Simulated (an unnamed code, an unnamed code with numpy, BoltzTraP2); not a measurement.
# CsH: band edges, effective masses and transport, part 2 of 3

How do electrons and holes move in CsH? Find the band edges, their curvature and the transport coefficients against doping.

unnamed code; DFT LDA, scalar-relativistic, plane waves, PAW.

So far, gap on the ground-state mesh (eV): step 2 (a first look on a coarse mesh) 2.30; step 3 (relaxation) 2.42; step 6 (band mesh and path) 2.42; step 7 (effective masses) 2.42.

## 8. Boltzmann transport at constant relaxation time

The bands are interpolated by star functions and summed on a fine mesh. With rigid bands and one relaxation time τ, the Seebeck coefficient is free of τ and the conductivities scale with it.

This step: DFT LDA, scalar-relativistic, plane waves, PAW (unnamed code with numpy post-processing).

This step gave:

```yaml
hole_density_of_states_mass_at_300_k: 0.946 m_e, all valleys
electron_density_of_states_mass_at_300_k: 1.07 m_e, all valleys; rough where light
gap_used: 2.420 eV
```

Rigid bands, constant relaxation time; rows that the mesh does not resolve are left out; x, y and z agree. Transport, by row, the first 40 of 48 rows:

```
T (K)  doping (cm^-3, + holes)  mu - E_VBM (eV)  S x (uV/K)  sigma/tau x (1/(Ω m s))  kappa_e/tau x (W/(m K s))  S² sigma/tau x (W/(m K² s))  R_H, B along z (cm³/C)  Lorenz number (1e-8 V²/K²)  conductivity mass (m_e)  minority/majority carriers  mean S with tau ~ 1/DOS (uV/K)
  300                 -1.00e21            2.717       -42.2                  5.30e19                    3.87e14                      9.41e10                -0.00677                        2.44                    0.532                    5.30e-48                             -19
  300                 -3.00e20            2.554       -78.4                  1.58e19                    1.06e14                      9.70e10                 -0.0237                        2.24                    0.536                    9.60e-45                           -54.5
  300                 -1.00e20            2.479      -142.6                  5.27e18                    3.23e13                      1.07e11                 -0.0717                        2.04                    0.535                    5.30e-43                          -106.9
  300                 -3.00e19             2.43      -231.2                  1.59e18                    9.33e12                      8.48e10                  -0.242                        1.96                    0.532                    1.20e-41                          -183.4
  300                 -1.00e19            2.396      -319.8                  5.32e17                    3.09e12                      5.44e10                  -0.727                        1.94                     0.53                    1.30e-40                          -265.9
  300                 -3.00e18            2.363      -421.2                  1.60e17                    9.26e11                      2.84e10                   -2.43                        1.93                    0.528                    1.60e-39                          -364.7
  300                 -1.00e18            2.334      -515.1                  5.34e16                    3.09e11                      1.42e10                   -7.28                        1.93                    0.528                    1.40e-38                          -457.9
  300                 -1.00e17            2.274      -713.2                  5.34e15                    3.09e10                       2.72e9                   -72.8                        1.93                    0.527                    1.40e-36                          -655.6
  300                  1.00e17           0.1407       726.2                  5.22e15                    3.00e10                       2.75e9                    62.9                        1.92                     0.54                    1.40e-36                           629.8
  300                  1.00e18           0.0809       528.2                  5.21e16                    3.00e11                      1.45e10                    6.29                        1.92                    0.541                    1.40e-38                           432.7
  300                  3.00e18           0.0521       434.3                  1.56e17                    8.97e11                      2.94e10                     2.1                        1.92                    0.542                    1.60e-39                           340.9
  300                  1.00e19           0.0194       333.2                  5.16e17                    2.97e12                      5.72e10                   0.627                        1.92                    0.547                    1.30e-40                           246.2
  300                  3.00e19          -0.0131       244.7                  1.52e18                    8.81e12                      9.10e10                   0.208                        1.93                    0.557                    1.30e-41                           170.9
  300                  1.00e20          -0.0578       156.5                  4.86e18                    2.92e13                      1.19e11                  0.0618                           2                     0.58                    6.70e-43                           103.1
  300                  3.00e20          -0.1195        91.5                  1.36e19                    8.77e13                      1.13e11                  0.0204                        2.16                    0.624                    2.10e-44                            52.9
  300                  1.00e21          -0.2374          46                  3.84e19                    2.68e14                      8.11e10                 0.00602                        2.33                    0.734                    6.50e-47                              17
  600                 -1.00e21            2.707         -81                  5.31e19                    7.46e14                      3.49e11                -0.00672                        2.34                     0.53                    1.80e-24                           -43.8
  600                 -3.00e20            2.538        -142                  1.58e19                    2.04e14                      3.18e11                 -0.0234                        2.15                    0.535                    1.50e-22                            -102
  600                 -1.00e20            2.446      -221.4                  5.27e18                    6.36e13                      2.58e11                 -0.0709                        2.01                    0.535                    2.80e-21                          -176.1
  600                 -3.00e19             2.37      -319.2                  1.58e18                    1.86e13                      1.61e11                  -0.238                        1.95                    0.534                    3.90e-20                            -270
  600                 -1.00e19             2.31      -412.1                  5.28e17                    6.14e12                      8.96e10                  -0.714                        1.94                    0.534                    3.80e-19                          -361.2
  600                 -3.00e18            2.246      -515.2                  1.58e17                    1.84e12                      4.20e10                   -2.38                        1.93                    0.534                    4.30e-18                          -463.7
  600                 -1.00e18            2.189      -609.6                  5.28e16                    6.12e11                      1.96e10                   -7.14                        1.93                    0.534                    3.90e-17                            -558
  600                 -1.00e17             2.07        -808                  5.28e15                    6.11e10                       3.45e9                   -71.4                        1.93                    0.534                    3.90e-15                          -756.3
  600                  1.00e17           0.3548       827.6                  4.56e15                    4.97e10                       3.12e9                    62.4                        1.82                    0.618                    3.90e-15                           753.4
  600                  1.00e18           0.2357       629.3                  4.56e16                    4.97e11                      1.81e10                    6.24                        1.82                    0.618                    3.90e-17                           555.2
  600                  3.00e18           0.1786       534.8                  1.37e17                    1.49e12                      3.91e10                    2.08                        1.82                    0.619                    4.40e-18                             461
  600                  1.00e19           0.1155       431.7                  4.54e17                    4.97e12                      8.47e10                   0.624                        1.82                     0.62                    3.90e-19                           358.9
  600                  3.00e19           0.0561       338.8                  1.35e18                    1.49e13                      1.55e11                   0.208                        1.83                    0.624                    4.10e-20                           268.5
  600                  1.00e20          -0.0149       240.7                  4.42e18                    4.95e13                      2.56e11                  0.0621                        1.87                    0.638                    3.10e-21                           176.4
  600                  3.00e20          -0.0947       159.6                  1.26e19                    1.48e14                      3.20e11                  0.0205                        1.96                    0.672                    2.20e-22                             103
  600                  1.00e21          -0.2226        89.9                  3.65e19                    4.69e14                      2.95e11                 0.00605                        2.14                    0.772                    5.60e-24                            39.5
  900                 -1.00e21             2.69      -115.8                  5.31e19                    1.08e15                      7.12e11                -0.00666                        2.26                    0.531                    1.80e-16                           -68.4
  900                 -3.00e20            2.509      -190.9                  1.58e19                    3.05e14                      5.77e11                  -0.023                        2.14                    0.534                    6.40e-15                          -139.9
  900                 -1.00e20            2.395      -275.8                  5.28e18                    9.79e13                      4.01e11                 -0.0697                        2.06                    0.534                    8.30e-14                          -222.4
  900                 -3.00e19            2.291      -375.9                  1.58e18                    2.89e13                      2.24e11                  -0.233                        2.03                    0.534                    1.10e-12                          -321.1
  900                 -1.00e19            2.203      -469.5                  5.28e17                    9.59e12                      1.16e11                  -0.701                        2.02                    0.534                    9.90e-12                          -414.2
  900                 -3.00e18            2.108      -572.9                  1.58e17                    2.87e12                      5.20e10                   -2.34                        2.02                    0.534                    1.10e-10                          -517.3
  900                 -1.00e18            2.023      -667.4                  5.28e16                    9.57e11                      2.35e10                   -7.01                        2.02                    0.534                     1.00e-9                          -611.8
  900                 -1.00e17            1.844      -865.8                  5.28e15                    9.57e10                       3.96e9                   -70.1                        2.01                    0.534                     1.00e-7                          -810.2
```

Mean of the diagonal. Seebeck coefficient against p-type doping:

```
p-type doping (cm^-3)  300 K (μV/K)  600 K (μV/K)  900 K (μV/K)
               1.0e17           726           828           888
               1.0e18           528           629           689
               3.0e18           434           535           595
               1.0e19           333           432           491
               3.0e19           245           339           398
               1.0e20           156           241           297
               3.0e20          91.5           160           210
               1.0e21            46          89.9           130
```

The density of states has structure finer than the step of the table below, so its rows give means over 0.1 eV, whole bins alone (the curve runs from -1.5 to 3.9 eV). Peaks (eV: height): -0.72: 5.06, 3.68: 2.71.

Density of states against energy, zero at the valence-band maximum; means over each step:

```
energy (eV)  density of states (states/eV/cell)
       -1.4                               0.550
       -1.3                               0.726
       -1.2                               0.932
       -1.1                                1.17
       -1.0                                1.53
       -0.9                                2.13
       -0.8                                3.87
       -0.7                                3.92
       -0.6                                1.60
       -0.5                                1.03
       -0.4                               0.694
       -0.3                               0.478
       -0.2                               0.316
       -0.1                               0.174
        0.0                              0.0241
        0.1                                   0
        0.2                                   0
        0.3                                   0
        0.4                                   0
        0.5                                   0
        0.6                                   0
        0.7                                   0
        0.8                                   0
        0.9                                   0
        1.0                                   0
        1.1                                   0
        1.2                                   0
        1.3                                   0
        1.4                                   0
        1.5                                   0
        1.6                                   0
        1.7                                   0
        1.8                                   0
        1.9                                   0
        2.0                                   0
        2.1                                   0
        2.2                                   0
        2.3                                   0
        2.4                              0.0128
        2.5                               0.119
        2.6                               0.183
        2.7                               0.250
        2.8                               0.338
        2.9                               0.418
        3.0                               0.489
        3.1                               0.568
        3.2                               0.726
        3.3                               0.925
        3.4                                1.11
        3.5                                1.39
        3.6                                2.10
        3.7                                2.41
        3.8                                2.02
```

Settings: bands on 18×18×18 points, 1452 star functions (5 a point), sums on 105×105×105; no shift of the gap.

Measured cost of this study's runs, whether or not they are used above (unnamed code, LDA, CsH, 2 atoms, cutoff 420 eV), all on 2 threads of Arm Neoverse V1, shared host:

| run | k-mesh | dense mesh | runs | wall time |
| --- | --- | --- | --- | --- |
| SCF | 6×6×6 | – | 1 | 0.64 s |
| cell relaxation | 8×8×8 | – | 3 | 1.8 to 4.6 s each |
| SCF, dense-mesh levels and bands, from a saved state | 8×8×8 | 18×18×18 | 1 | 3.9 s |
| SCF and states at listed k-points, from a saved state | 8×8×8 | – | 1 | 4.2 s |

(Part 2 of 3 ends here.)

[Launcher and loader lines and one remark on files are left out of these logs.]

[Logs are printed without paths, hosts, clocks, repeated set-up lines and the standing remarks that a program may print on its own settings, such as how far it seeks lower states.]

[Hosts, paths, dates, database ids (printed as entryN), source tags and the programs' standing remarks are cut or masked in the printed files.]
